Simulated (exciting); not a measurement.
**Core excitons at the O K edge of HfO2**

How far do the exchange and direct terms reshape the O K edge of HfO2?

Main program and level: exciting sodium; X-ray absorption, core-level Bethe-Salpeter equation, exchange and statically screened direct term, Tamm-Dancoff, all-electron LAPW+lo PBEsol.

### Step 1. The structure

The structure is cubic, space group Fm-3m (No. 225). The conventional cell has a = 5.115 Å, b = 5.115 Å, c = 5.115 Å, α = 90.00°, β = 90.00°, γ = 90.00°. Nearest to Hf lie 8 O at 2.21 Å. O has 4 Hf at 2.21 Å nearest. Farther neighbours and most contacts between anions are not listed.

Structure file:

```cif
data_structure
_symmetry_space_group_name_H-M 'Fm-3m'
_symmetry_Int_Tables_number 225
_cell_length_a 5.1150
_cell_length_b 5.1150
_cell_length_c 5.1150
_cell_angle_alpha 90.000
_cell_angle_beta 90.000
_cell_angle_gamma 90.000
_cell_volume 133.82
loop_
_atom_site_label
_atom_site_type_symbol
_atom_site_symmetry_multiplicity
_atom_site_Wyckoff_symbol
_atom_site_fract_x
_atom_site_fract_y
_atom_site_fract_z
_atom_site_occupancy
Hf1 Hf 4 a 0.00000 0.00000 0.00000 1
O1 O 8 c 0.25000 0.25000 0.75000 1
```

Differences between curves are given as r.m.s. difference over r.m.s. height.

### Step 2. The self-consistent potential

The species files are the program's own, with muffin-tin radii set in the input.

input.xml

```
<input>
  <title>HfO2</title>
  <structure speciespath="." autormt="false" epslat="1.0e-5">
    <crystal>
      <basevect>0.0000000000 4.8329745628 4.8329745628</basevect>
      <basevect>4.8329745628 0.0000000000 4.8329745628</basevect>
      <basevect>4.8329745628 4.8329745628 0.0000000000</basevect>
    </crystal>
    <species speciesfile="Hf.xml" rmt="2.240">
      <atom coord="0.0000000000 0.0000000000 0.0000000000"/>
    </species>
    <species speciesfile="O.xml" rmt="1.820">
      <atom coord="0.7500000000 0.7500000000 0.7500000000"/>
      <atom coord="0.2500000000 0.2500000000 0.2500000000"/>
    </species>
  </structure>
  <groundstate do="fromscratch" xctype="GGA_PBE_SOL" ngridk="5 5 5" rgkmax="7" gmaxvr="14" nempty="8" swidth="0.001" maxscl="100" epsengy="1e-5"/>
</input>
```

The run is started by

```sh
$ OMP_NUM_THREADS=1 mpirun -n 2 exciting
```

What it wrote:

```text
EXCITING SODIUM started
********************************************************************************
* Ground-state run starting from atomic densities                              *
********************************************************************************
+ Starting initialization                                                      +
 Lattice vectors (cartesian) :
      0.0000000000      4.8329745628      4.8329745628
      4.8329745628      0.0000000000      4.8329745628
      4.8329745628      4.8329745628      0.0000000000
 Reciprocal lattice vectors (cartesian) :
     -0.6500329378      0.6500329378      0.6500329378
      0.6500329378     -0.6500329378      0.6500329378
      0.6500329378      0.6500329378     -0.6500329378
 Unit cell volume                           :     225.7737901370
 Brillouin zone volume                      :       1.0986670033
 Species :    1 (Hf)
     parameters loaded from                 :    Hf.xml
     name                                   :    hafnium
     nuclear charge                         :     -72.00000000
     electronic charge                      :      72.00000000
     atomic mass                            :  325367.36570000
     muffin-tin radius                      :       2.24000000
     # of radial points in muffin-tin       :     600
     atomic positions (lattice) :
       1 :   0.00000000  0.00000000  0.00000000
 Species :    2 (O)
     parameters loaded from                 :    O.xml
     name                                   :    oxygen
     nuclear charge                         :      -8.00000000
     electronic charge                      :       8.00000000
     atomic mass                            :   29165.12203000
     muffin-tin radius                      :       1.82000000
     # of radial points in muffin-tin       :     250
     atomic positions (lattice) :
       1 :   0.75000000  0.75000000  0.75000000
       2 :   0.25000000  0.25000000  0.25000000
 Total number of atoms per unit cell        :       3
 Spin treatment                             :    spin-unpolarised
 Number of Bravais lattice symmetries       :      48
 Number of crystal symmetries               :      48
 k-point grid                               :       5    5    5
 Total number of k-points                   :      10
 k-point set is reduced with crystal symmetries
 R^MT_min * |G+k|_max (rgkmax)              :       7.00000000
 Species with R^MT_min                      :       2 (O)
 Maximum |G+k| for APW functions            :       3.84615385
 Maximum |G| for potential and density      :      14.00000000
 G-vector grid sizes                        :      32    32    32
 Total number of G-vectors                  :   10417
 Maximum angular momentum used for
     APW functions                          :       8
     computing H and O matrix elements      :       8
     potential and density                  :       8
     inner part of muffin-tin               :       2
 Total nuclear charge                       :     -88.00000000
 Total electronic charge                    :      88.00000000
 Total core charge                          :      50.00000000
 Total valence charge                       :      38.00000000
 Number of empty states                     :       8
 Total number of valence states             :      28
 Maximum Hamiltonian size                   :     264
 Maximum number of plane-waves              :     229
 Total number of local-orbitals             :      35
 Exchange-correlation type                  :      22
     PBEsol, Phys. Rev. Lett. 100, 136406 (2008)
     Generalised gradient approximation (GGA)
 Smearing scheme                            :    Gaussian
 Smearing width                             :       0.00100000
 Using multisecant Broyden potential mixing
+ Ending initialization                                                        +
********************************************************************************
* Groundstate module started                                                   *
********************************************************************************
 Output level for this task is set to normal
+ Self-consistent loop started                                                 +
 Density and potential initialised from atomic data
+ SCF iteration number :    1                                                  +
 Total energy                               :    -15225.54726298
 _______________________________________________________________
 Fermi energy                               :         0.29470344
 Kinetic energy                             :     17048.00514405
 Coulomb energy                             :    -31951.25453294
 Exchange energy                            :      -316.80311909
 Correlation energy                         :        -5.49475500
 DOS at Fermi energy (states/Ha/cell)       :         0.00000000
 Electron charges :
     core                                   :        50.00000000
     core leakage                           :         0.00002568
     valence                                :        38.00000000
     interstitial                           :         2.91290793
     charge in muffin-tin spheres :
                  atom     1    Hf          :        68.33696346
                  atom     2     O          :         8.37506431
                  atom     3     O          :         8.37506431
     total charge in muffin-tins            :        85.08709207
     total charge                           :        88.00000000
 Estimated fundamental gap                  :         0.26303422
        valence-band maximum at    9      0.6000  0.4000  0.0000
     conduction-band minimum at    8      0.4000  0.4000  0.0000
[... further iterations ...]
| Convergence targets achieved. Performing final SCF iteration                 +
 Total energy                               :    -15243.54888066
 _______________________________________________________________
 Fermi energy                               :         0.34645205
 Kinetic energy                             :     17031.88193155
 Coulomb energy                             :    -31953.45497300
 Exchange energy                            :      -316.46557807
 Correlation energy                         :        -5.51026114
 DOS at Fermi energy (states/Ha/cell)       :         0.00000000
 Electron charges :
     core                                   :        50.00000000
     core leakage                           :         0.00002468
     valence                                :        38.00000000
     interstitial                           :         3.45756354
     charge in muffin-tin spheres :
                  atom     1    Hf          :        68.83252364
                  atom     2     O          :         7.85495641
                  atom     3     O          :         7.85495641
     total charge in muffin-tins            :        84.54243646
     total charge                           :        88.00000000
 Estimated fundamental gap                  :         0.14389161
        valence-band maximum at    9      0.6000  0.4000  0.0000
     conduction-band minimum at    1      0.0000  0.0000  0.0000
+ Self-consistent loop stopped                                                 +
 STATE.OUT is written
********************************************************************************
* Groundstate module stopped                                                   *
********************************************************************************
 Total time spent (seconds)                 :        23.70
- CAUTION! Warnings have been written in file WARNING.OUT !                    -
| EXCITING SODIUM stopped                                                      =
```

It took 26 s on 2 MPI ranks of Arm Neoverse V2, shared host.

The warnings file holds hints only, no warning.

The mesh shows a gap of 3.92 eV. Core levels (Dirac, from the valence top):

| atom | level | energy (eV) |
| --- | --- | --- |
| Hf | 3s1/2 | -2532.0 |
| Hf | 3p1/2 | -2310.3 |
| Hf | 3p3/2 | -2055.0 |
| Hf | 3d3/2 | -1679.7 |
| Hf | 3d5/2 | -1624.0 |
| Hf | 4s1/2 | -505.0 |
| Hf | 4p1/2 | -414.2 |
| Hf | 4p3/2 | -355.7 |
| Hf | 4d3/2 | -206.5 |
| Hf | 4d5/2 | -195.8 |
| O | 1s1/2 | -502.3 |

### Step 3. A richer basis for the empty states

Each species file gets more local orbitals, built from u and its energy derivative at 0.15 Ha and u at 0.9 Ha.

input.xml is that of step 2.

SPECIES.xml, added lines

```
<lo l="L">  <!-- L = 0, 1, 2, and 3 from Cs on -->
  <wf matchingOrder="0" trialEnergy="0.1500" searchE="false"/>
  <wf matchingOrder="1" trialEnergy="0.1500" searchE="false"/>
  <wf matchingOrder="0" trialEnergy="0.9000" searchE="false"/>
</lo>
```

The run is started by

```sh
$ OMP_NUM_THREADS=1 mpirun -n 2 exciting
```

What it wrote:

```text
EXCITING SODIUM started
********************************************************************************
* Ground-state run starting from atomic densities                              *
********************************************************************************
+ Starting initialization                                                      +
[... lattice and species ...]
 Spin treatment                             :    spin-unpolarised
 Number of Bravais lattice symmetries       :      48
[...]
+ Self-consistent loop stopped                                                 +
 STATE.OUT is written
********************************************************************************
* Groundstate module stopped                                                   *
********************************************************************************
 Total time spent (seconds)                 :        26.22
- CAUTION! Warnings have been written in file WARNING.OUT !                    -
| EXCITING SODIUM stopped                                                      =
[key lines of the parts left out:]
Total energy                               :    -15243.55014919
Fermi energy                               :         0.34698522
```

Run time: 27 s. Hardware: 2 MPI ranks.

Against the first ground state the total energy moves by -12 meV an atom and the gap by 0.00 eV.

(Part 1 of 3 ends here.)

[Banner, clock and machine lines of the logs are left out without a mark of their own.]

[Logs are printed without paths, hosts, clocks, repeated set-up lines and the standing remarks that a program may print on its own settings, such as how far it seeks lower states.]

[Hosts, paths, dates, database ids (printed as entryN), source tags and the programs' standing remarks are cut or masked in the printed files.]
